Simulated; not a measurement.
# C_i (6-fold void) (−3) in a 108-atom cell of SiC (P6_3mc)

Aim: the structure, spin and electronic states of C_i (6-fold void) in SiC (P6_3mc) with charge −3. The model is a cell of 108 host atoms with 1 C put in.

Calculated with an electronic-structure code; plane-wave PAW DFT, r2SCAN; relaxation and single points of a defect supercell at fixed charge in a uniform background.

**1. The starting structure**

The cell holds 109 atoms: 54 Si and 55 C. Cell: a = 9.236 Å, b = 9.236 Å, c = 15.108 Å, α = 90.0°, β = 90.0°, γ = 120.0°. It derives from SiC (space group P6_3mc). Nearest the centre at fractional (0.111, 0.222, 0.437): C109 at 0.00 Å, Si5 at 2.01 Å, Si53 at 2.01 Å, Si17 at 2.01 Å, C8 at 2.01 Å, C56 at 2.01 Å, C20 at 2.01 Å, Si74 at 2.37 Å. The cell carries charge −3.

The host's dielectric constants go in as inputs: (7.09, 7.09, 7.35) for the electrons alone, (10.43, 10.43, 10.95) with the ions, computed on the host (DFPT, PBEsol, on the r2SCAN cell), and a cell off the functional's own equilibrium shifts the ionic part.

The cell's shortest repeat is 9.2 Å.

The run is spin-polarised, with the moment locked to 1 μB.

**2. Relaxing the atoms, r2SCAN**

Each atom starts 0.05 Å or so off its site in a random direction: a symmetric start keeps its symmetry, and would miss off-centre moves and Jahn–Teller distortions. Forces are taken at one point at (¼, ¼, ¼). The cell holds 3 electrons more than the neutral one, with a uniform background that keeps it neutral on the whole. The electron count is odd, so at least one spin is unpaired; this run locks the moment at 1 μB.

File qm3_M1.relax/input.yaml:

```yaml
crystal:
  lattice:
    - [9.23599493, 0.0, 0.0]
    - [-4.61799746, 7.99860624, 0.0]
    - [0.0, 0.0, 15.1078644]
  atoms:
    - { symbol: Si, position: [0.11111111, 0.22222222, 0.8329854] }
    - { symbol: Si, position: [0.22222222, 0.11111111, 0.3329854] }
    - { symbol: Si, position: [0.22222222, 0.11111111, 0.66650102] }
    - { symbol: Si, position: [0.11111111, 0.22222222, 0.16650102] }
    - { symbol: Si, position: [0.0, 0.0, 0.49972248] }
[... 2 atom lines left out ...]
    - { symbol: C, position: [0.0, 0.0, 0.37436694] }
    - { symbol: C, position: [0.11111111, 0.22222222, 0.70799668] }
    - { symbol: C, position: [0.22222222, 0.11111111, 0.20799668] }
    - { symbol: C, position: [0.22222222, 0.11111111, 0.54152848] }
[... 2 atom lines left out ...]
    - { symbol: Si, position: [0.22222222, 0.44444444, 0.3329854] }
    - { symbol: Si, position: [0.22222222, 0.44444444, 0.66650102] }
[... 1 atom line left out ...]
    - { symbol: Si, position: [0.0, 0.33333333, 0.49972248] }
[... 2 atom lines left out ...]
    - { symbol: C, position: [0.0, 0.33333333, 0.37436694] }
[... 1 atom line left out ...]
    - { symbol: C, position: [0.22222222, 0.44444444, 0.20799668] }
    - { symbol: C, position: [0.22222222, 0.44444444, 0.54152848] }
[... 2 atom lines left out ...]
    - { symbol: Si, position: [0.22222222, 0.77777778, 0.3329854] }
[... 2 atom lines left out ...]
    - { symbol: Si, position: [0.0, 0.66666667, 0.49972248] }
[... 2 atom lines left out ...]
    - { symbol: C, position: [0.0, 0.66666667, 0.37436694] }
[... 2 atom lines left out ...]
    - { symbol: C, position: [0.22222222, 0.77777778, 0.54152848] }
[... 2 atom lines left out ...]
    - { symbol: Si, position: [0.55555556, 0.11111111, 0.3329854] }
[... 2 atom lines left out ...]
    - { symbol: Si, position: [0.33333333, 0.0, 0.49972248] }
[... 2 atom lines left out ...]
    - { symbol: C, position: [0.33333333, 0.0, 0.37436694] }
[... 2 atom lines left out ...]
    - { symbol: C, position: [0.55555556, 0.11111111, 0.54152848] }
[... 2 atom lines left out ...]
    - { symbol: Si, position: [0.55555556, 0.44444444, 0.3329854] }
[... 2 atom lines left out ...]
    - { symbol: Si, position: [0.33333333, 0.33333333, 0.49972248] }
[... 2 atom lines left out ...]
    - { symbol: C, position: [0.33333333, 0.33333333, 0.37436694] }
[... 2 atom lines left out ...]
    - { symbol: C, position: [0.55555556, 0.44444444, 0.54152848] }
[... 2 atom lines left out ...]
    - { symbol: Si, position: [0.55555556, 0.77777778, 0.3329854] }
[... 2 atom lines left out ...]
    - { symbol: Si, position: [0.33333333, 0.66666667, 0.49972248] }
[... 2 atom lines left out ...]
    - { symbol: C, position: [0.33333333, 0.66666667, 0.37436694] }
[... 2 atom lines left out ...]
    - { symbol: C, position: [0.55555556, 0.77777778, 0.54152848] }
[... 2 atom lines left out ...]
    - { symbol: Si, position: [0.88888889, 0.11111111, 0.3329854] }
    - { symbol: Si, position: [0.88888889, 0.11111111, 0.66650102] }
[... 1 atom line left out ...]
    - { symbol: Si, position: [0.66666667, 0.0, 0.49972248] }
[... 2 atom lines left out ...]
    - { symbol: C, position: [0.66666667, 0.0, 0.37436694] }
[... 1 atom line left out ...]
    - { symbol: C, position: [0.88888889, 0.11111111, 0.20799668] }
    - { symbol: C, position: [0.88888889, 0.11111111, 0.54152848] }
[... 2 atom lines left out ...]
    - { symbol: Si, position: [0.88888889, 0.44444444, 0.3329854] }
[... 2 atom lines left out ...]
    - { symbol: Si, position: [0.66666667, 0.33333333, 0.49972248] }
[... 2 atom lines left out ...]
    - { symbol: C, position: [0.66666667, 0.33333333, 0.37436694] }
[... 2 atom lines left out ...]
    - { symbol: C, position: [0.88888889, 0.44444444, 0.54152848] }
[... 2 atom lines left out ...]
    - { symbol: Si, position: [0.88888889, 0.77777778, 0.3329854] }
[... 2 atom lines left out ...]
    - { symbol: Si, position: [0.66666667, 0.66666667, 0.49972248] }
[... 2 atom lines left out ...]
    - { symbol: C, position: [0.66666667, 0.66666667, 0.37436694] }
[... 2 atom lines left out ...]
    - { symbol: C, position: [0.88888889, 0.77777778, 0.54152848] }
[... 1 atom line left out ...]
    - { symbol: C, position: [0.111111, 0.222222, 0.437048] }
  host:
    repeats: [3, 3, 1]
    atoms:
      - { symbol: Si, position: [0.33333333, 0.66666667, 0.8329854] }
      - { symbol: Si, position: [0.66666667, 0.33333333, 0.3329854] }
      # ... 10 more atoms of the perfect host
total_charge: -3
basis:
  ecutwfc: 500
  xc_grid: 2
hamiltonian:
  xc: r2scan
  pseudopotentials: { kind: paw, paw: { folder: soft_1 } }
kpoints:
  mp_grid: { grid: [1, 1, 1], shift: [0.25, 0.25, 0.25] }
magnetization:
  spin_polarized: true
  initial_magnetization: 1
  spin_locking: { lock_magnetization: hard }
scf:
  occupations: { method: fixed }
  max_iter: 80
output:
  forces: true
  charged_corrections:
    epsilon: [7.09, 7.09, 7.35]
    static_epsilon: [10.43, 10.43, 10.95]
    defect_position: [0.111111, 0.222222, 0.437048]
relax:
  f_tol: 0.02
  max_steps: 80
  random_displacement: { amplitude: 0.05, seed: 8851 }
checkpoint:
  write: "../qm3_M1.relax.run"
  compress: false
  write_wavefunctions: true
  write_every: 100000
```

On the command line:

```sh
dft run input.yaml --threads 4 --pin off --max-ram 15073MiB --backend cpu --events-out ev --progress --plain --runs-dir out
```

Numbers of over 12 decimals in the logs are rounded to 6 here.

Output:

```text
[... repeated set-up lines and file paths are left out, and long positions are rounded to six places ...]
Warning: This run holds its total moment fixed (magnetization.spin_locking.lock_magnetization: hard) and mixes its density by anderson or broyden (scf.mixing.algorithm, typed or taken by auto). [...]
Engine: dft, aarch64-unknown-linux-gnu
Pseudopotentials: kind: paw
Pseudopotential: Si, paw, valence charge 4, recommended cutoff 500 eV (meta_gga), soft_1/Si.paw
Pseudopotential: C, paw, valence charge 4, recommended cutoff 500 eV (meta_gga), soft_1/C.paw
Functional definition: r2SCAN
  parameter k0 = 0.174
  parameter k1 = 0.065
  parameter a1 = 4.9479
  exchange = r2scan_x(k0 = k0, k1 = k1, a1 = a1)
  correlation = r2scan_c
Crystal: 109 atoms, lattice volume = 1116.095 Å³
Basis set: ecut = 500 eV, 28399 PW (Γ), exchange–correlation on 144×144×240 points (8 copies of the dense FFT grid, shifted against one another)
Bands: 329, of which v1, the nominal top of the filled ones, is band 220 counted from 1 (219 counted from 0)
Symmetry: 1 space group operations
k-points: 1
Non-local potential: Si, projectors of the file, l = 0: 2, l = 1: 2, l = 2: 1
Non-local potential: C, projectors of the file, l = 0: 2, l = 1: 2, l = 2: 1
PAW form: soft (Blöchl's): semilocal exchange-correlation on the pseudo side does not see the compensation charge
PAW frozen core: Si, regenerated for the run's functional (the file was generated under x = pbe(κ = 0.804, μ = 0.219515), c = pbe(β = 0.066725))
PAW frozen core: C, regenerated for the run's functional (the file was generated under x = pbe(κ = 0.804, μ = 0.219515), c = pbe(β = 0.066725))
PAW one-centre angular grid: Si, 302 points (default); XC on 160 Gauss nodes
PAW one-centre angular grid: C, 302 points (default); XC on 219 of its mesh's 2255 points in the sphere
Initial density: superposition of atomic densities (chi_scale 0.1, normalization cell)
Starting moments: Σ|m| = 1 μB on 109 of 109 sites
Initial wavefunctions: pseudopotential atomic-orbital guess
Functional: x = r2scan, c = r2scan; τ floored in thin density (d = 2e-4 eV/Å³)
SCF iter   1: F=—  HF=-48405.623109 eV  |F-HF|=—  |Δ(HF+E_count)|=         —  Δρ=7.15e-2 (↑7.15e-2 ↓7.08e-2)  dr2=2.91e2  dr2_τ=7.57e0  dr2_m=2.19e-1  M=1.000 μB ∫|m|=1.010 μB  β_m=1.20  ethr=3.10e-3  ⟨swp⟩=5.0  Hψ=2253  notcnv=0  defer=211
preconditioner: auto → Resta (q_TF=auto, 2.335 Å⁻¹)  ε∞=3.9  [insulator: Δε(μ)=0.157 eV  Ē_g=13.713 eV  n_scr=244 (ndim 8)  ℏωp=23.3 eV  f_vac=0.000  ε∞_Penn≈3.9]
spin=Collinear: Resta preconditioning applied to the charge; magnetization (m = ρ↑ − ρ↓) channel mixes plain (no charge-response kernel on spin).
SCF iter   2: F=—  HF=-48352.664021 eV  |F-HF|=—  |Δ(HF+E_count)|=    5.30e1  Δρ=4.11e-2 (↑4.11e-2 ↓4.10e-2)  dr2=9.88e1  dr2_τ=6.29e-1  dr2_m=3.85e-2  M=1.000 μB ∫|m|=1.176 μB  β_m=1.20  ethr=3.10e-3  ⟨swp⟩=3.0  Hψ=1135  notcnv=0  defer=210  κ⁻¹=1.0e0(r=1)
SCF iter   3: F=—  HF=-48339.712291 eV  |F-HF|=—  |Δ(HF+E_count)|=    1.30e1  Δρ=2.57e-2 (↑2.57e-2 ↓2.43e-2)  dr2=4.02e1  dr2_τ=4.32e-1  dr2_m=7.73e-2  M=1.000 μB ∫|m|=1.271 μB  β_m=1.20  ethr=3.10e-3  ⟨swp⟩=3.0  Hψ=1116  notcnv=0  defer=211  κ⁻¹=4.8e-1(r=2)
SCF iter   4: F=—  HF=-48336.607033 eV  |F-HF|=—  |Δ(HF+E_count)|=    3.11e0  Δρ=1.26e-2 (↑1.26e-2 ↓1.23e-2)  dr2=4.54e0  dr2_τ=2.52e-2  dr2_m=1.45e-2  M=1.000 μB ∫|m|=1.688 μB  β_m=1.20  ethr=3.10e-3  ⟨swp⟩=3.0  Hψ=1029  notcnv=0  defer=208  κ⁻¹=1.7e-2(r=3)
SCF iter   5: F=—  HF=-48337.165097 eV  |F-HF|=—  |Δ(HF+E_count)|=   5.58e-1  Δρ=7.88e-3 (↑7.86e-3 ↓7.88e-3)  dr2=1.58e0  dr2_τ=1.00e-2  dr2_m=8.48e-3  M=1.000 μB ∫|m|=2.378 μB  β_m=1.20  ethr=1.03e-3  ⟨swp⟩=2.0  Hψ=457  notcnv=0  defer=215  κ⁻¹=4.5e-3(r=4)
SCF iter   6: F=—  HF=-48337.446951 eV  |F-HF|=—  |Δ(HF+E_count)|=   2.82e-1  Δρ=2.88e-3 (↑2.83e-3 ↓2.88e-3)  dr2=2.76e-1  dr2_τ=1.58e-3  dr2_m=2.40e-3  M=1.000 μB ∫|m|=3.211 μB  β_m=1.20  ethr=3.59e-4  ⟨swp⟩=3.0  Hψ=897  notcnv=0  defer=215  κ⁻¹=9.9e-4(r=5)
SCF iter   7: F=—  HF=-48337.502674 eV  |F-HF|=—  |Δ(HF+E_count)|=   5.57e-2  Δρ=7.98e-4 (↑7.98e-4 ↓7.76e-4)  dr2=2.71e-2  dr2_τ=1.30e-4  dr2_m=3.72e-4  M=1.000 μB ∫|m|=3.523 μB  β_m=1.20  ethr=6.28e-5  ⟨swp⟩=3.0  Hψ=1009  notcnv=0  defer=215  κ⁻¹=9.0e-5(r=6)
SCF iter   8: F=—  HF=-48337.513534 eV  |F-HF|=—  |Δ(HF+E_count)|=   1.09e-2  Δρ=4.83e-4 (↑4.70e-4 ↓4.83e-4)  dr2=6.13e-3  dr2_τ=5.45e-5  dr2_m=4.62e-5  M=1.000 μB ∫|m|=3.495 μB  β_m=1.20  ethr=6.17e-6  ⟨swp⟩=2.5  Hψ=1008  notcnv=0  defer=215  κ⁻¹=1.5e-5(r=7)
SCF iter   9: F=—  HF=-48337.517034 eV  |F-HF|=—  |Δ(HF+E_count)|=   3.50e-3  Δρ=2.38e-4 (↑2.22e-4 ↓2.38e-4)  dr2=2.36e-3  dr2_τ=8.62e-6  dr2_m=2.36e-5  M=1.000 μB ∫|m|=3.475 μB  β_m=1.20  ethr=1.40e-6  ⟨swp⟩=2.0  Hψ=997  notcnv=0  defer=215  κ⁻¹=2.4e-6(r=8)
SCF iter  10: F=—  HF=-48337.517725 eV  |F-HF|=—  |Δ(HF+E_count)|=   6.91e-4  Δρ=9.84e-5 (↑8.70e-5 ↓9.84e-5)  dr2=1.20e-3  dr2_τ=1.76e-6  dr2_m=1.63e-5  M=1.000 μB ∫|m|=3.480 μB  β_m=1.20  ethr=5.37e-7  ⟨swp⟩=2.0  Hψ=894  notcnv=0  defer=215  κ⁻¹=2.6e-6(r=8)
SCF iter  11: F=—  HF=-48337.517769 eV  |F-HF|=—  |Δ(HF+E_count)|=   4.40e-5  Δρ=4.10e-5 (↑4.10e-5 ↓3.68e-5)  dr2=9.94e-5  dr2_τ=4.77e-7  dr2_m=2.96e-6  M=1.000 μB ∫|m|=3.481 μB  β_m=1.20  ethr=2.72e-7  ⟨swp⟩=2.5  Hψ=836  notcnv=0  defer=215  κ⁻¹=1.5e-6(r=8)
SCF iter  12: F=—  HF=-48337.517798 eV  |F-HF|=—  |Δ(HF+E_count)|=   2.82e-5  Δρ=1.87e-5 (↑1.86e-5 ↓1.87e-5)  dr2=1.16e-5  dr2_τ=5.34e-8  dr2_m=2.16e-7  M=1.000 μB ∫|m|=3.483 μB  β_m=1.20  ethr=2.26e-8  ⟨swp⟩=2.0  Hψ=890  notcnv=0  defer=215  κ⁻¹=4.0e-6(r=8)
SCF iter  13: F=-48337.517806 eV  HF=-48337.517805 eV  |F-HF|=6.41e-7  |Δ(HF+E_count)|=   7.84e-6  Δρ=1.03e-5 (↑1.03e-5 ↓8.95e-6)  dr2=3.36e-6  dr2_τ=2.70e-8  dr2_m=1.04e-7  M=1.000 μB ∫|m|=3.484 μB  ethr=2.28e-9  ⟨swp⟩=4.0  Hψ=1875  notcnv=0
SCF 1 converged in 13 iterations: F = -48337.517806 eV  dr2 = 3.36e-6
  greatest PAW one-centre occupation: 0.801 electrons in one spin orbital (limit 2), on the C atom at site 108 (counted from 0), in its partial waves of l = 0
relax step   1: F+E_penalty+E_count = -48337.51780600 eV  Δ(F+E_penalty+E_count) = +0.000e0 eV  max|allowed force component| = 2.716e0 eV/Å  Δτ_max = 0.0000 Å  (13 SCF iters, dr2 threshold 1.00e-5 eV, accepted)
[... the SCF cycles and remarks between the steps are left out from here to the last step ...]
relax step   2: F+E_penalty+E_count = -48340.64043099 eV  Δ(F+E_penalty+E_count) = -3.123e0 eV  max|allowed force component| = 1.365e0 eV/Å  Δτ_max = 0.0988 Å  (8 SCF iters, dr2 threshold 1.00e-4 eV, accepted)
[...]
relax step  21: F+E_penalty+E_count = -48345.29187528 eV  Δ(F+E_penalty+E_count) = +6.167e-1 eV  max|allowed force component| = 2.849e0 eV/Å  Δτ_max = 0.1951 Å  (8 SCF iters, dr2 threshold 5.46e-5 eV, rejected (line search))
relax step  22: F+E_penalty+E_count = -48345.92408588 eV  Δ(F+E_penalty+E_count) = -1.550e-2 eV  max|allowed force component| = 7.825e-2 eV/Å  Δτ_max = 0.0362 Å  (13 SCF iters, accepted)
relax step  23: F+E_penalty+E_count = -48345.92494275 eV  Δ(F+E_penalty+E_count) = -8.569e-4 eV  max|allowed force component| = 8.797e-2 eV/Å  Δτ_max = 0.0183 Å  (9 SCF iters, accepted)
relax step  24: F+E_penalty+E_count = -48345.92672338 eV  Δ(F+E_penalty+E_count) = -1.781e-3 eV  max|allowed force component| = 1.436e-2 eV/Å  Δτ_max = 0.0093 Å  (7 SCF iters, dr2 threshold 4.84e-7 eV, accepted)
iter 1 solved again at ethr=8.18e-11 eV; its pass at ethr=3.10e-3 eV (dr2=3.59e-7 eV) is discarded
SCF iter   1: F=—  HF=-48345.926723 eV  |F-HF|=—  |Δ(HF+E_count)|=         —  Δρ=2.65e-6 (↑2.64e-6 ↓2.65e-6)  dr2=3.58e-7  dr2_τ=1.23e-9  dr2_m=1.64e-9  M=1.000 μB ∫|m|=1.143 μB  β_m=1.20  ethr=8.18e-11  ⟨swp⟩=1.0  Hψ=1482  notcnv=0  defer=214
SCF iter   2: F=—  HF=-48345.926723 eV  |F-HF|=—  |Δ(HF+E_count)|=   3.73e-8  Δρ=1.93e-6 (↑1.92e-6 ↓1.93e-6)  dr2=1.27e-7  dr2_τ=6.42e-10  dr2_m=1.09e-10  M=1.000 μB ∫|m|=1.143 μB  β_m=1.20  ethr=8.15e-11  ⟨swp⟩=2.0  Hψ=456  notcnv=0  defer=214  κ⁻¹=1.0e0(r=1)
SCF iter   3: F=-48345.926724 eV  HF=-48345.926724 eV  |F-HF|=1.53e-8  |Δ(HF+E_count)|=   5.20e-8  Δρ=1.05e-6 (↑1.05e-6 ↓1.03e-6)  dr2=4.02e-8  dr2_τ=2.00e-10  dr2_m=1.54e-10  M=1.000 μB ∫|m|=1.143 μB  ethr=2.28e-11  ⟨swp⟩=4.0  Hψ=1438  notcnv=0
SCF 25 converged in 3 iterations: F = -48345.926724 eV  dr2 = 4.02e-8
relax step  25: F+E_penalty+E_count = -48345.92672355 eV  Δ(F+E_penalty+E_count) = -1.741e-7 eV  max|allowed force component| = 1.444e-2 eV/Å  Δτ_max = 0.0000 Å  (3 SCF iters, accepted)
NSCF: frozen V_eff on 1 k-points
the band table was solved once a step of the walk had ended and its energy, with any forces and stress, was formed, with the checks that follow a solve (3411 applications of the Hamiltonian). They found nothing against the state; [...]
iter 1 solved again at ethr=9.10e-12 eV; its pass at ethr=3.10e-3 eV (dr2=4.00e-8 eV) is discarded
SCF iter   1: F=—  HF=-48345.926724 eV  |F-HF|=—  |Δ(HF+E_count)|=         —  Δρ=1.05e-6 (↑1.05e-6 ↓1.03e-6)  dr2=4.03e-8  dr2_τ=2.00e-10  dr2_m=1.53e-10  M=1.000 μB ∫|m|=1.143 μB  β_m=1.20  ethr=9.10e-12  ⟨swp⟩=1.0  Hψ=1830  notcnv=0
SCF iter   2: F=-48345.926724 eV  HF=-48345.926724 eV  |F-HF|=1.38e-8  |Δ(HF+E_count)|=   1.09e-8  Δρ=7.90e-7 (↑7.90e-7 ↓7.90e-7)  dr2=1.97e-8  dr2_τ=1.06e-10  dr2_m=7.98e-12  M=1.000 μB ∫|m|=1.143 μB  ethr=9.10e-12  ⟨swp⟩=3.0  Hψ=1113  notcnv=0
SCF 26 converged in 2 iterations: F = -48345.926724 eV  dr2 = 1.97e-8
NSCF: frozen V_eff on 1 k-points
the band table was solved once a step of the walk had ended and its energy, with any forces and stress, was formed, with the checks that follow a solve (2146 applications of the Hamiltonian). They found nothing against the state; [...]
SCF converged after 2 iterations
Stability not checked: this state was not tested for a lower state beside it, because the mixer in use, unlike msr1, does not test its closes by its own steps (another_mixer; see scf.mixing.algorithm and scf.lower_state_search)
Magnetization: 1.0000 μB (220.0000 up, 219.0000 down)
Absolute magnetization: 1.1473 μB (∫|ρ↑−ρ↓|, with the PAW one-centre terms)
Spin contamination: 0.0008 ħ² per cell (⟨S²⟩ above its minimum at these occupations)
Per-site moments (μB) at R_I (Å): [(0.00166173, 0.770039), (0.000515378, 0.744958), (0.00272777, 0.771903), [... 106 left out ...]
Free energy (F): -48345.926724 eV
Harris-Foulkes:  -48345.926724 eV  (|F-HF|=1.38e-8)
Internal energy: -48345.926724 eV  (E = F + TS)
E sigma→0 (E₀):  -48345.926724 eV
Fermi energy:    12.203462 (↑ 12.203462, ↓ 11.056903) eV
--- Per-component energies (eV) ---
  E_band       = 1426.459199
  E_kinetic    = 7379.847985
  E_local      = -5290.146622  (includes V_loc(G=0)·N_el)
  E_nonlocal   = 2417.057961
  E_hartree    = 1809.370409
  E_xc         = -5565.527616
  E_vxc        = -6485.373514  (∫ρ·V_xc dr)
  E_paw        = -33580.029258  (= ΣΔE_a)
  E_vpaw       = -516.747715  (= ΣTr[D̂ρ^β])
  E_aug_tail   = 0.000803  (compensation charges beyond the density's cutoff)
  E_vtau       = 303.079757  (kinetic-family band-sum trace: ∫τ·v_τ [+ j·A + Jᵃ·Aᵃ] dr)
  E_ewald      = -15511.010434
  E_core_change = -5.489951  (= ΣΔE_core)
  E_smearing   = -0.000000  (= −TS)
  E_closure    = -0.000000  (closes the sum)
  E_deformation_potential = -54.572829  (in the stress; not in F)
  Σ components = -48345.926724   (vs F -48345.926724, Δ=0.00e0)
--- Forces (eV/Å), atoms counted from 1 ---
  atom   1  Si     0.00320473    -0.00118488    -0.00169769
  atom   2  Si    -0.00165108    -0.00093720    -0.00088610
  [... 2 atoms left out ...]
  atom   5  Si    -0.00648750     0.00184857    -0.00394953
  [... 2 atoms left out ...]
  atom   8  C      0.00162193    -0.00135755    -0.00462009
  [... 5 atoms left out ...]
  atom  14  Si     0.00037616     0.00211007    -0.00347809
  [... 2 atoms left out ...]
  atom  17  Si     0.00059585     0.00145313     0.00377121
  [... 2 atoms left out ...]
  atom  20  C      0.00099609     0.00529157    -0.00444570
  [... 32 atoms left out ...]
  atom  53  Si     0.00109084     0.00159974     0.00393343
  [... 2 atoms left out ...]
  atom  56  C      0.00117516     0.00067173    -0.00367914
  [... 17 atoms left out ...]
  atom  74  Si     0.00541731    -0.00424350     0.00859493
  [... 34 atoms left out ...]
  atom 109  C      0.00671195    -0.00638218     0.01454019
  max |Σ_I F_I| component: 1.15e-2 eV/Å
--- Charged-cell corrections in eV (Makov–Payne, q = -3.000 e, ε = [10.430, 10.430, 10.950]) ---
  F (periodic)     = -48345.926724  (uncorrected; the corrections below are reported, never added to it)
  E_corr1          = +1.498704  (monopole, q²α_M/2ε̄L, of the cell on which ε is isotropic)
  F Makov-Payne    = -48344.428019  (F + E_corr1; no measured alignment; for a localised charge, not one spread in a band: unchecked)
  no potential alignment in this run, which stands beside a crystal: run the host's input off dft write-host-input, and read the two finished runs by dft place-levels (neither reads a slab, a wire or a sheet, whose cell leaves a vacuum)
--- Band table (eV) ---
  k-point 0 ↑: bands = ["-6.6507", "-6.4110", "-6.0699", "-6.0320", [... 321 left out ...] "18.1964", "18.2469", "18.2716", "18.3054"]
  k-point 0 ↓: bands = ["-6.6394", "-6.3966", "-6.0547", "-6.0168", [... 321 left out ...] "18.2152", "18.2678", "18.2904", "18.3268"]
--- Relaxed structure (25 steps of the walk, 23 accepted, 0 SCFs on fresh bases) ---
  F+E_penalty+E_count = -48345.92672355 eV   max|allowed force component| = 1.444e-2 eV/Å
  atoms:
    - { symbol: Si, position: [0.114379, 0.223014, 0.832799] }
    - { symbol: Si, position: [0.227919, 0.110703, 0.327798] }
    [... 2 atoms left out ...]
    - { symbol: Si, position: [0.020519, -0.019541, 0.488137] }
    [... 2 atoms left out ...]
    - { symbol: C, position: [0.012938, -0.011419, 0.363219] }
    [... 5 atoms left out ...]
    - { symbol: Si, position: [0.219381, 0.444604, 0.332559] }
    [... 2 atoms left out ...]
    - { symbol: Si, position: [-0.004248, 0.334885, 0.500367] }
    [... 2 atoms left out ...]
    - { symbol: C, position: [0.000867, 0.343450, 0.373265] }
    [... 32 atoms left out ...]
    - { symbol: Si, position: [0.330005, 0.330594, 0.498386] }
    [... 2 atoms left out ...]
    - { symbol: C, position: [0.331252, 0.332448, 0.372566] }
    [... 17 atoms left out ...]
    - { symbol: Si, position: [0.893060, 0.108243, 0.356841] }
    [... 34 atoms left out ...]
    - { symbol: C, position: [-0.086608, 0.085376, 0.484101] }
```

Run time: 24 min. Hardware: 4 threads of Arm Neoverse V2, shared host; peak memory 5.3 GiB; 1.6 h of CPU time.

(Part 1 of 2 ends here.)

[Logs are printed without paths, hosts, clocks, repeated set-up lines and the standing remarks that a program may print on its own settings, such as how far it seeks lower states.]

[Hosts, paths, dates, database ids (printed as entryN), source tags and the programs' standing remarks are cut or masked in the printed files.]

[A defect's name tells the site on which it was built; relaxed atoms can leave that site.]

[For some hosts the program warned that the k-mesh of the response run may be too coarse for force constants and the static dielectric constant; such warnings are not shown here.]
